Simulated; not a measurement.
## Second-order optical response of GeSe2 (model structure)

How strongly does GeSe2 (model structure) double the frequency of light? The structure is a model built here, which may or may not match a known phase.

Calculated with an electronic-structure code; DFT, PBE, plane-wave PAW, default files, scalar-relativistic, independent-particle optical response without local fields.

## Step 1: Set-up

The cell holds 3 atoms: 2 Se and 1 Ge. Cell: a = 3.773 Å, b = 3.773 Å, c = 29.880 Å, α = 90.0°, β = 90.0°, γ = 90.0°. All S replaced by Se in a single layer of GeS2. Vacuum lies along c. The height across the vacuum is the one that the program set for its solve, not the one typed.

## Step 2: Relaxation

Spectra hang on bond lengths, so the cell is first brought to its minimum.

This step: DFT, PBE, plane-wave PAW, default files, scalar-relativistic, relaxation.

input.yaml reads:

```yaml
crystal:
  lattice:
    - [3.77267815, 0.0, 0.0]
    - [0.0, 3.77267815, 0.0]
    - [0.0, 0.0, 18.80997154]
  atoms:
    - { symbol: Se, position: [0.0, 0.0, 0.58080497] }
    - { symbol: Se, position: [0.5, 0.5, 0.41919503] }
    - { symbol: Ge, position: [0.0, 0.5, 0.5] }
  periodic: [true, true, false]
kpoints:
  mp_grid: { grid: [7, 7, 1] }
scf:
  occupations: { method: fermi_dirac, width: 0.05 }
hamiltonian:
  xc: pbe
  pseudopotentials: { kind: paw }
output:
  forces: true
  stress: true
relax:
  f_tol: 0.02
  max_steps: 50
  cell: {}
```

The run is started by

```
$ dft run input.yaml --threads 4 --pin off --max-ram 8192MiB --backend cpu --events-out ev --progress --plain --runs-dir out
```

Numbers of over 12 decimals in the logs are rounded to 6 here.

The program printed:

```text
[...]
--- Relaxed structure (4 steps of the walk, 3 accepted, 1 SCFs on fresh bases) ---
  F+E_penalty+E_count = -15233.75769518 eV   max|allowed force component| = 1.216e-2 eV/Å   (the final SCF, on the basis selected at the relaxed cell)
  cell:  # Å, volume = 412.6551 Å³
    - [3.716251, 0, 0]
    - [0, 3.716251, 0.0]
    - [0, 0.0, 29.879757]
  atoms:
    - { symbol: Se, position: [0, 0, 0.366066] }
    - { symbol: Se, position: [0.5, 0.5, 0.263456] }
    - { symbol: Ge, position: [0, 0.5, 0.314761] }
[key lines of the parts left out:]
SCF converged after 6 iterations
Free energy (F): -15233.757695 eV
Fermi energy:    -4.628635 eV
P = ½ c Tr σ = -0.0248 N/m
```

Run time: 4.3 s. Hardware: 4 threads of AMD EPYC 9R45, shared host; peak memory 0.75 GiB; 16 s of CPU time.

With the open boundary the program solves in a cell lengthened to 29.9 Å along the normal; volumes below are of that cell.

The steps of the relaxation:

```csv
step,energy less that of the first step (eV),largest force component (eV/Å),volume (Å³)
1,0.0000,0.0166,425.28
2,-0.0098,0.1029,416.32
3,0.0321,0.7045,404.41
4,-0.0118,0.0122,412.66
5*,-0.0116,0.0122,412.66
```

Relaxation steps marked * repeat the geometry before them on a plane-wave basis chosen anew for their cell, so energy and pressure can jump there. Relaxation step 3 was tried and not accepted.

The run keeps the 8 symmetry operations that it works with, so distortions that break them were not tested.

```csv
cell as run,before,after,change
a (Å),3.773,3.716,-1.5 %
b (Å),3.773,3.716,-1.5 %
```

The atoms that moved most (Å, along periodic axes as changes of fractional coordinates times the final cell, across vacuum about the mean position):

```csv
atom,dx,dy,dz,length
Se2,0.000,0.000,-0.013,0.013
Se1,0.000,0.000,0.013,0.013
```

Final coordinates:

```
Se Ge
1.0
     3.71625    0.00000    0.00000
     0.00000    3.71625    0.00000
     0.00000    0.00000   29.87976
Se Ge
2 1
Direct
  0.00000 0.00000 0.36607
  0.50000 0.50000 0.26346
  0.00000 0.50000 0.31476
```

The relaxation ends with a largest force component of 0.012 eV/Å.

## Step 3: Ground state and bands

First the ground state: is it a metal or has it a gap?

This step: DFT, PBE, plane-wave PAW, default files, scalar-relativistic, ground state.

input.yaml reads:

```yaml
crystal:
  lattice:
    - [3.7162513951, 0.0, 0.0]
    - [0.0, 3.7162513951, 0.0]
    - [0.0, 0.0, 18.07]
  atoms:
    - { symbol: Se, position: [0.0, 0.0, 0.5848356425] }
    - { symbol: Se, position: [0.5, 0.5, 0.4151643575] }
    - { symbol: Ge, position: [0.0, 0.5, 0.5] }
kpoints:
  mp_grid: { grid: [7, 7, 1] }
  band_path:
    path: [[0.5, 0.5, 0.0], [0.0, 0.0, 0.0], [0.0, 0.5, 0.0], [0.5, 0.5, 0.0]]
    npoints: 20
scf:
  occupations: { method: fermi_dirac, width: 0.05 }
  n_extra_bands: 7
hamiltonian:
  xc: pbe
  pseudopotentials: { kind: paw }
output:
  forces: true
  stress: true
  populations: true
  write_bands: true
  write_density: true
  write_potential: true
  elf: true
  volumetric_format: npy
```

The program printed:

```text
[...]
Crystal: 3 atoms, lattice volume = 249.556 Å³
Basis set: ecut = 420 eV, 4877 PW (Γ), exchange–correlation on 50×50×250 points (8 copies of the dense FFT grid, shifted against one another)
Bands: 30, of which v1, the nominal top of the filled ones, is band 23 counted from 1 (22 counted from 0)
[...]
k-points: 10 of 49
[...]
SCF 1 converged in 7 iterations: F = -15233.757697 eV  dr2 = 6.77e-9
[...]
SCF converged after 7 iterations
Free energy (F): -15233.757697 eV
[...]
Fermi energy:    -0.875921 eV
[...]
```

It took 1.9 s on 4 threads; peak memory 0.71 GiB.

This step gave:

| Item | Value |
| --- | --- |
| free energy | -15233.7577 eV |
| Fermi energy | -0.8759 eV |
| gap by band count | 0.5876 eV |
| electrons | 46 |
| symmetry operations | 8 |
| gap on the path | 0.5633 eV |
| least direct gap on the path | 0.8148 eV |

There is a gap, 0.56 eV on the path. The cell is left with forces up to 0.01 eV/Å after its relaxation.

## Step 4: Spectrum

With the density converged, the vertical transitions are summed over the zone.

This step: DFT, PBE, plane-wave PAW, default files, scalar-relativistic, independent-particle optical response without local fields.

input.yaml, the sections that differ from step 3:

```yaml
kpoints:
  mp_grid: { grid: [7, 7, 1] }
scf:
  occupations: { method: fixed }
output:
  optics:
    e_range: [0, 12]
    de: 0.05
    sigma: 0.1
    nscf_kmesh: { grid: [14, 14, 1] }
    bands: { spectra_wanted_up_to: 12 }
# crystal, hamiltonian: as in step 3
```

The program printed:

```text
[...]
Crystal: 3 atoms, lattice volume = 249.556 Å³
Basis set: ecut = 420 eV, 4877 PW (Γ)
Bands: 28, of which v1, the nominal top of the filled ones, is band 23 counted from 1 (22 counted from 0)
Symmetry: 8 space group operations
[...]
k-points: 10 of 49
[...]
SCF iter   1: F=—  HF=-15233.758399 eV  |F-HF|=—  |Δ(HF+E_count)|=         —  Δρ=9.43e-4  dr2=5.08e-3  ethr=1.77e-3  ⟨swp⟩=5.2  Hψ=1039  notcnv=0  defer=28
[...]
SCF iter  10: F=-15233.757663 eV  HF=-15233.757663 eV  |F-HF|=5.46e-12  |Δ(HF+E_count)|=  1.46e-11  Δρ=1.91e-8  dr2=1.13e-12  ethr=1.00e-12  ⟨swp⟩=10.3  Hψ=1092  notcnv=0
SCF 1 converged in 10 iterations: F = -15233.757663 eV  dr2 = 1.13e-12
[...]
NSCF: frozen V_eff on 36 k-points
[...]
output.optics: what the bands over the 60 summed would add to eps1, eps2 and the energy-loss function is held between a lower and an upper bound (8 Lanczos steps). eps1, eps2 and their loss function (loss_summed_bands) are given on every row as the summed bands alone make them. Along an axis, on a row where the two bounds hold the loss function to about 1 % of the greater of itself and 0.5 % of |1/eps|, its cell (loss_completed) is given, with the completed eps1 and eps2 that it is formed of (a cell that is left empty reads nan in the table and null in the record). The two bounds hold it so along every axis on all 241 rows up to 12.000 eV. [rest of the remark cut]
SCF converged after 10 iterations
Free energy (F): -15233.757663 eV
[...]
Internal energy: -15233.757663 eV  (E = F + TS)
E sigma→0 (E₀):  -15233.757663 eV
Fermi energy:    -1.204513 eV
[...]
--- Band table (eV; the first three rows and the last of 10) ---
  k-point 0: bands = [... 19 lower, -4.1511, -3.4199, -1.5991, -1.5991, -0.6170, 0.2556, 3.1512, 3.4662, ... 1 higher]
  k-point 1: bands = [... 19 lower, -4.0699, -3.4842, -2.1605, -1.5293, -0.3196, 1.2841, 2.8573, 3.4963, ... 1 higher]
  k-point 2: bands = [... 19 lower, -3.9780, -3.8751, -2.7801, -1.3590, -0.2827, 2.1793, 3.0607, 3.3059, ... 1 higher]
  k-point 9: bands = [... 19 lower, -4.6160, -4.4461, -3.7432, -2.8574, -0.0510, 1.7489, 1.7824, 4.9023, ... 1 higher]
```

It took 11 s on 4 threads; peak memory 1.3 GiB.

Numbers from this step:

```
static polarisability along x                         : 3.497 Å
onset (0.5 % absorbance, or the direct gap if higher) : 0.9902 eV
strongest absorbance peak                             : 4.579 eV
peak absorbance                                       : 20.26 %
least direct gap on the mesh                          : 0.8147 eV
bands summed                                          : 60
spectra valid up to                                   : 17.11 eV
program's estimate of the k-sum error in Im epsilon   : 0.17 %
electrons in the f-sum                                : 15.88
```

The absorbance of the free sheet, E ∥ x or y has structure finer than the step of the table below, so its rows give means over 0.25 eV, whole bins alone (the curve runs from 0 to 12 eV). Peaks (eV: height): 3.650: 18.7, 4.600: 20.1, 5.550: 10.8, 6.300: 15.0, 7.200: 16.8, 9.100: 10.8, 10.950: 8.04.

Table of absorbance of the free sheet, E ∥ x or y by photon energy; means over each step:

photon energy (eV), absorbance of the free sheet, E ∥ x or y (%) and a bar:
```
     0.50        0.0 
     0.75        0.0 
     1.00        0.6 #
     1.25        1.2 ##
     1.50        0.4 #
     1.75        0.2 
     2.00        0.2 
     2.25        0.1 
     2.50        0.3 #
     2.75        1.0 ##
     3.00        1.1 ##
     3.25        3.6 ######
     3.50       13.1 ######################
     3.75       16.7 ###########################
     4.00       11.7 ###################
     4.25       12.2 ####################
     4.50       18.3 ##############################
     4.75       13.2 ######################
     5.00        6.7 ###########
     5.25        7.1 ############
     5.50        9.8 ################
     5.75        7.0 ###########
     6.00        6.7 ###########
     6.25       12.9 #####################
     6.50       10.3 #################
     6.75        9.8 ################
     7.00       11.9 ####################
     7.25       16.1 ##########################
     7.50       13.0 #####################
     7.75       12.4 ####################
     8.00       13.1 #####################
     8.25       11.8 ###################
     8.50        8.1 #############
     8.75        8.7 ##############
     9.00        9.8 ################
     9.25        9.5 ################
     9.50        7.1 ############
     9.75        6.7 ###########
    10.00        6.6 ###########
    10.25        5.4 #########
    10.50        5.7 #########
    10.75        6.7 ###########
    11.00        7.5 ############
    11.25        5.2 #########
    11.50        6.2 ##########
    11.75        6.0 ##########
```

## Step 5: Second-order susceptibility

The static χ(2) follows from first-order wave functions by the 2n+1 theorem, local fields included.

This step: DFT, PBE, plane-wave PAW, default files, scalar-relativistic, static second-order response by perturbation theory.

input.yaml, the sections that differ from step 4:

```yaml
crystal:
  lattice:
    - [3.7162513951, 0.0, 0.0]
    - [0.0, 3.7162513951, 0.0]
    - [0.0, 0.0, 18.07]
  atoms:
    - { symbol: Se, position: [0.0, 0.0, 0.5848356425] }
    - { symbol: Se, position: [0.5, 0.5, 0.4151643575] }
    - { symbol: Ge, position: [0.0, 0.5, 0.5] }
  periodic: [true, true, false]
dielectric:
  raman: true
# kpoints, scf, hamiltonian: as in step 4
# output: removed
```

The program printed:

```text
[...]
Crystal: 3 atoms, lattice volume = 413.376 Å³
Basis set: ecut = 420 eV, 8077 PW (Γ), exchange–correlation on 50×50×432 points (8 copies of the dense FFT grid, shifted against one another)
Bands: 28, of which v1, the nominal top of the filled ones, is band 23 counted from 1 (22 counted from 0)
[...]
k-points: 25 of 49 (irreducible under 1 space group operation, time reversal used)
[...]
SCF 1 converged in 9 iterations: F = -15233.757674 eV  dr2 = 6.27e-12
[...]
DFPT response loops at Γ: preconditioner auto → none (the input reference at scf.mixing.eps_inf says where Resta's filter doesn't serve); β = 0.50; Broyden in place of MSR1
[...]
Bands: 24, of which v1, the nominal top of the filled ones, is band 23 counted from 1 (22 counted from 0)
k-points: 64 of 512 (irreducible under 4 space group operations, time reversal used)
[...]
SCF 1 converged in 7 iterations: F = -15233.751441 eV  dr2 = 3.67e-12
[...]
SCF converged after 9 iterations
Free energy (F): -15233.757674 eV
[...]
Fermi energy:    -4.957163 eV
[...]
ε∞ (high-frequency dielectric tensor):
[...]
α∞ (the layer's polarisability for a field applied outside it; Å, Gaussian; ε∞ is over the cell's 29.932 Å):
[...]
solved inside a basis spanned on kpoints, on 16×16×2 k-points: ε∞ is read to err by 5.1e-3, Z* by 1.9e-2 e (field_mesh: kpoints solves on kpoints); Z* is corrected for what the basis lacks
[...]
```

Elapsed: 3.4 min, on 4 threads; peak memory 2.5 GiB; 12 min of CPU time.

This step gave:

```
largest chi(2) component at low energy : 3.624 nm pm/V
```

Static second-order susceptibility; symmetry ties some of these components together, cell value times cell height. Chi2, by row:

```csv
component,χ(2) (nm·pm/V)
xxz,3.62
yyz,-3.62
```

## Step 6: What came out

```yaml
gap_on_the_path: 0.563 eV
least_direct_gap_on_the_path: 0.815 eV
static_polarisability_along_x: 3.50 Å
onset_0p5_absorbance_or_the_direct_gap_if_higher: 0.990 eV
strongest_absorbance_peak: 4.58 eV
peak_absorbance: 20.3 %
largest_chi_2_component_at_low_energy_second_order_susceptibility: 3.62 nm pm/V
```

The largest component at low energy is 3.62 nm pm/V. In the base spectrum excitons and phonon-assisted transitions are missing, and so are local fields; PBE gaps are as a rule too small, which pulls the onset down and the polarisability up. In the base run ε includes the program's bounded estimate of what the bands above those summed add. In the base run the cell is 18.1 Å high, and the in-plane polarisability is (ε − 1) times that height over 4π; a run in another cell uses its own height.

[Logs are printed without paths, hosts, clocks, repeated set-up lines and the standing remarks that a program may print on its own settings, such as how far it seeks lower states.]

[Hosts, paths, dates, database ids (printed as entryN), source tags and the programs' standing remarks are cut or masked in the printed files.]
